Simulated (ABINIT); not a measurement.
# MgO (P6_3mc): G0W0 with ABINIT, start to end, part 3 of 3

How does a plane-wave GW calculation on MgO (P6_3mc) run from the first input to the gap?

ABINIT 10.8.3; PBEsol and many-body steps on it, plane waves. Known limits of the many-body steps: not at the basis limit; coarse k mesh.

So far. Step 3 (Bands along the symmetry lines): The gap is 3.365 eV, as in the run before at this level. Step 4 (Empty states on the mesh, 3×3×2 mesh, 79 bands): On this mesh the gap is 3.365 eV.

## Step 5: Screening, 3×3×2 mesh, 73 bands, screening to 130.6 eV

The RPA dielectric matrix is built and inverted for each q.

This step: RPA screening on PBEsol, plane waves, norm-conserving pseudopotentials.

The input, run.abi:

```
acell 3*1.0 Angstrom
rprim 
  3.307786986490 0.000000000027 0.000000000000
  -1.653893493269 2.864627560595 0.000000000000
  0.000000000000 0.000000000000 4.982881670000
ntypat 2
znucl 12 8
natom 4
typat 1 1 2 2
xred 
  0.333333333333 0.666666666667 0.002159740000
  0.666666666667 0.333333333333 0.502159740000
  0.333333333333 0.666666666667 0.402440260000
  0.666666666667 0.333333333333 0.902440260000
pp_dirpath "pseudos"
pseudos "Mg.upf, O.upf"
ecut 38
ngkpt 3 3 2
nshiftk 1
shiftk 0 0 0
kptopt 1
chksymbreak 0
istwfk *1
occopt 1
irdwfk 1
optdriver 3
nband 73
ecuteps 4.8
inclvkb 2
awtr 1
symchi 1
indata_prefix "in"
outdata_prefix "out"
tmpdata_prefix "tmp"
```

On the command line:

```sh
> OMP_NUM_THREADS=1 mpirun -n 4 abinit run.abi > log
```

Numbers of over 12 decimals in the logs are rounded to 6 here.

The program printed:

```text
.Version 10.8.3 of ABINIT. v10.8.2 released Aug 2026.

 Symmetries : space group P6_3 m c (#186); Bravais hP (primitive hexag.)
[... echo of the input left out ...]
== DATASET  1 ==================================================================
-   mpi_nproc: 4, omp_nthreads: 1 (-1 if OMP is not activated)

--- !DatasetInfo
iteration_state: {dtset: 1, }
dimensions: {natom: 4, nkpt: 6, mband: 73, nsppol: 1, nspinor: 1, nspden: 1, mpw: 3588, }
cutoff_energies: {ecut:  38.0, pawecutdg:  -1.0, }
electrons: {nelect:   3.20000000E+01, charge:   0.00000000E+00, occopt:   1.00000000E+00, tsmear:   1.00000000E-02, }

 SCREENING: Calculation of the susceptibility and dielectric matrices

 Based on a program developped by R.W. Godby, V. Olevano, G. Onida, and L. Reining.
 Incorporated in ABINIT by V. Olevano, G.-M. Rignanese, and M. Torrent.
.Using double precision arithmetic ; gwpc =  8

[... cell and pseudopotentials left out ...]
--------------------------------------------------------------------------------

 ==== K-mesh for the wavefunctions ====
 Number of points in the irreducible wedge :     6
[... list of points left out ...]
 Together with 12 symmetry operations and time-reversal symmetry
 yields    18 points in the full Brillouin Zone.

 ==== Q-mesh for the screening function ====
 Number of points in the irreducible wedge :     6
[... list of points left out ...]
 Together with 12 symmetry operations and time-reversal symmetry
 yields    18 points in the full Brillouin Zone.

 setmesh: FFT mesh size selected  =    24x   24x   36
          total number of points  =        20736

 vcoul_init : cutoff-mode = AUXILIARY_FUNCTION
 q-points for optical limit:   1
     1)      0.000010    0.000020    0.000030

- screening: taking advantage of time-reversal symmetry
- Maximum band index for partially occupied states nbvw = 16
- Remaining bands to be divided among processors   nbcw = 57
- Number of bands treated by each node ~14

 Number of electrons calculated from density =   32.0000; Expected =   32.0000
 average of density, n =  0.100431
 r_s =    1.3346
 omega_plasma =   30.5696 [eV]

 calculating chi0 at frequencies [eV] :
  1    0.000000E+00    0.000000E+00
  2    0.000000E+00    3.056956E+01

--------------------------------------------------------------------------------
  q-point number  1        q = ( 0.000000, 0.000000, 0.000000) [r.l.u.]
--------------------------------------------------------------------------------
[... chi0 elements left out ...]
 For q-point:  0.000010 0.000020 0.000030
  dielectric constant =   3.1589
  dielectric constant without local fields =   3.3918

  Average fulfillment of the sum rule on Im[epsilon] for q-point    1 :     42.54  [%]
[... wings left out ...]
  q-point number  2        q = ( 0.333333, 0.000000, 0.000000) [r.l.u.]
--------------------------------------------------------------------------------
[... chi0 elements left out ...]
  Average fulfillment of the sum rule on Im[epsilon] for q-point    2 :     48.48  [%]

 [... 4 further q-points ...]
```

Elapsed: 8.7 s, on 4 MPI ranks of Arm Neoverse V1, shared host; peak memory 0.54 GiB; 35 s of CPU time.

This step gave:

```
ε∞ with local fields, on this mesh, along the program's q direction : 3.159
the same without local fields                                       : 3.392
plasma frequency                                                    : 30.57 eV
plane waves in the screening matrix                                 : 159
```

Local fields lower ε∞ by 7 %. On a Γ-centred mesh this coarse the value itself is usually too large, while a short band sum pulls it down.

## Step 6: Self-energy, 3×3×2 mesh, 73 bands, screening to 130.6 eV

The self-energy is evaluated for the states that the input lists, and the levels follow from it, in one-shot runs by the linearised quasiparticle equation.

This step: G0W0 on PBEsol, plane waves, norm-conserving pseudopotentials.

Edit run.abi of step 5 so:

```diff
@@ -25,8 +25,15 @@
 irdwfk 1
-optdriver 3
+optdriver 4
 nband 73
+gwcalctyp 0
+ecutsigx 38
+symsigma 1
+nkptgw 1
+kptgw 
+  0.0000000000 0.0000000000 0.0000000000
+bdgw 
+  14 18
 ecuteps 4.8
-inclvkb 2
-awtr 1
-symchi 1
+irdscr 1
+ppmodel 1
 indata_prefix "in"
```

The program printed:

```text
.Version 10.8.3 of ABINIT. v10.8.2 released Aug 2026.

 Symmetries : space group P6_3 m c (#186); Bravais hP (primitive hexag.)
[... echo of the input left out ...]
== DATASET  1 ==================================================================
-   mpi_nproc: 4, omp_nthreads: 1 (-1 if OMP is not activated)

--- !DatasetInfo
iteration_state: {dtset: 1, }
dimensions: {natom: 4, nkpt: 6, mband: 73, nsppol: 1, nspinor: 1, nspden: 1, mpw: 3588, }
cutoff_energies: {ecut:  38.0, pawecutdg:  -1.0, }
electrons: {nelect:   3.20000000E+01, charge:   0.00000000E+00, occopt:   1.00000000E+00, tsmear:   1.00000000E-02, }

 SIGMA: Calculation of the GW corrections

 Based on a program developped by R.W. Godby, V. Olevano, G. Onida, and L. Reining.
 Incorporated in ABINIT by V. Olevano, G.-M. Rignanese, and M. Torrent.
.Using double precision arithmetic ; gwpc =  8

[... cell and pseudopotentials left out ...]
--------------------------------------------------------------------------------

 ==== K-mesh for the wavefunctions ====
 Number of points in the irreducible wedge :     6
[... list of points left out ...]
 Together with 12 symmetry operations and time-reversal symmetry
 yields    18 points in the full Brillouin Zone.

 ==== Q-mesh for screening function ====
 Number of points in the irreducible wedge :     6
[... list of points left out ...]
 Together with 12 symmetry operations and time-reversal symmetry
 yields    18 points in the full Brillouin Zone.

 vcoul_init : cutoff-mode = AUXILIARY_FUNCTION
 q-points for optical limit:   1
     1)      0.000010    0.000020    0.000030
 setmesh: FFT mesh size selected  =    32x   32x   54
          total number of points  =        55296

 Number of electrons calculated from density =   32.0000; Expected =   32.0000
 average of density, n =  0.100431
 r_s =    1.3346
 omega_plasma =   30.5696 [eV]

 === KS Band Gaps ===
  >>>> For spin  1
   Minimum direct gap =   3.3649 [eV], located at k-point      :   0.0000  0.0000  0.0000
   Fundamental gap    =   3.3649 [eV], Top of valence bands at :   0.0000  0.0000  0.0000
                                       Bottom of conduction at :   0.0000  0.0000  0.0000
 SIGMA fundamental parameters:
 PLASMON POLE MODEL  1
 number of plane-waves for SigmaX                 3549
 number of plane-waves for SigmaC and W            159
 number of plane-waves for wavefunctions          3549
 number of bands                                    73
 number of independent spin polarizations            1
 number of spinorial components                      1
 number of k-points in IBZ                           6
 number of q-points in IBZ                           6
 number of symmetry operations                      12
 number of k-points in BZ                           18
 number of q-points in BZ                           18
 number of frequencies for dSigma/dE                 9
 frequency step for dSigma/dE [eV]                0.25
 number of omega for Sigma on real axis              0
 max omega for Sigma on real axis  [eV]           0.00
 zcut for avoiding poles [eV]                     0.10

 EPSILON^-1 parameters (SCR file):
 dimension of the eps^-1 matrix on file            159
 dimension of the eps^-1 matrix used               159
 number of plane-waves for wavefunctions          3549
 number of bands                                    73
 number of q-points in IBZ                           6
 number of frequencies                               2
 number of real frequencies                          1
 number of imag frequencies                          1

 matrix elements of self-energy operator (all in [eV])

 Perturbative Calculation

--- !SelfEnergy_ee
iteration_state: {dtset: 1, }
kpoint     : [   0.000,    0.000,    0.000, ]
spin       : 1
KS_gap     :    3.365
QP_gap     :    5.309
Delta_QP_KS:    1.944
data: !SigmaeeData |
     Band     E0 <VxcDFT>   SigX SigC(E0)      Z dSigC/dE  Sig(E)    E-E0       E
       14   1.814 -19.089 -24.713   4.408   0.789  -0.267 -20.049  -0.959   0.855
       15   1.814 -19.089 -24.713   4.408   0.789  -0.267 -20.049  -0.959   0.855
       16   2.259 -19.448 -24.889   4.346   0.792  -0.262 -20.316  -0.868   1.391
       17   5.624 -10.879  -6.575  -3.042   0.853  -0.172  -9.802   1.076   6.700
       18  10.677 -10.754  -5.463  -3.606   0.854  -0.171  -9.315   1.439  12.116

== END DATASET(S) ==============================================================
================================================================================

 -outvars: echo values of variables after computation  --------
           etotal      0.0000000000E+00
            nband          73
             nkpt           6
          spgroup         186
 [... the other variables as echoed above ...]

 Calculation completed.
```

Wall time 3.1 s (4 MPI ranks); peak memory 0.31 GiB.

Numbers from this step:

| Item | Value |
| --- | --- |
| G0W0 gap on the points computed | 5.309 eV |
| starting gap on the mesh | 3.365 eV |
| k of the valence top | 0, 0, 0 |
| k of the conduction bottom | 0, 0, 0 |
| Z at the valence top | 0.792 |
| Z at the conduction bottom | 0.853 |
| least direct G0W0 gap on the computed points | 5.309 eV |

The gap on the mesh goes from 3.36 eV to 5.31 eV, a correction of +1.94 eV.

Limits: finite bands, cutoff and mesh; coarse k mesh. v1 is the top filled band, c1 the lowest empty one. Levels before and after the correction, in eV, zero at the valence-band top of each column:

```
           conduction bottom  valence top
Kohn-Sham               3.36         0.00
     G0W0               5.31         0.00
```

```
             level  energy (eV)
Kohn-Sham  Γ v3-v2       -0.445
Kohn-Sham     Γ v1        0.000
Kohn-Sham     Γ c1        3.365
Kohn-Sham     Γ c2        8.419
     G0W0  Γ v3-v2       -0.536
     G0W0     Γ v1        0.000
     G0W0     Γ c1        5.309
     G0W0     Γ c2       10.725
```

## Step 7: Where the time went

Times are wall times on 4 MPI ranks of Arm Neoverse V1, shared host, good to a factor of about two.

```csv
step,time,share,memory (GiB)
ground state,17 s,28 %,0.31
bands along the symmetry lines,20 s,32 %,0.34
empty states on the mesh,13 s,21 %,0.28
screening,8.7 s,14 %,0.54
self-energy,3.1 s,5 %,0.31
```

## Step 8: Summary of results

```json
{
 "PBEsol gap": "3.36 eV, direct",
 "G0W0 gap on the mesh": "5.31 eV",
 "GW settings": "3×3×2 mesh, 73 bands, screening to 130.6 eV, Godby-Needs plasmon pole",
 "known limits": "not at the basis limit; coarse k mesh"
}
```

**Reading.** G0W0 moves the gap on the mesh from 3.36 eV to 5.31 eV (+1.94 eV), with Z of 0.79 and 0.85 at the edges. Local fields lower the RPA ε∞ on this mesh from 3.39 to 3.16; a Γ-centred mesh this coarse tends to raise both, most where the direct gap is narrow, while a short band sum lowers them. Only 1 of the mesh's irreducible points was corrected, so a valley elsewhere could overtake. Bands and cutoff are finite, so the gap is not at the basis limit. The miss can reach some tenths of an eV and take either sign; the mesh is an error of its own. In the G0W0 run levels were corrected at 1 k point alone, so a gap called «on the mesh» is the least over those, and an edge elsewhere would be missed. The 3×3×2 mesh is coarse for this cell, which bears on the long-range parts of exchange and screening.

[Paths, hosts, dates, memory and timing lines, banners, echoed tables and standing remarks are left out of the program output.]

[Logs are printed without paths, hosts, clocks, repeated set-up lines and the standing remarks that a program may print on its own settings, such as how far it seeks lower states.]

[Runs of the session that timed out or met a known fault of the program may be left out.]

[Hosts, paths, dates, database ids (printed as entryN), source tags and the programs' standing remarks are cut or masked in the printed files.]

[G0W0 gaps are taken among the corrected bands and points alone; a level outside them can change the order at an edge.]

[Where the unnamed code stands beside ABINIT at settings called matched, ABINIT's density can come from a denser mesh and the files from another edition; pairs whose starting gaps differed by over 0.03 eV were left out, so agreement reads better than it is.]
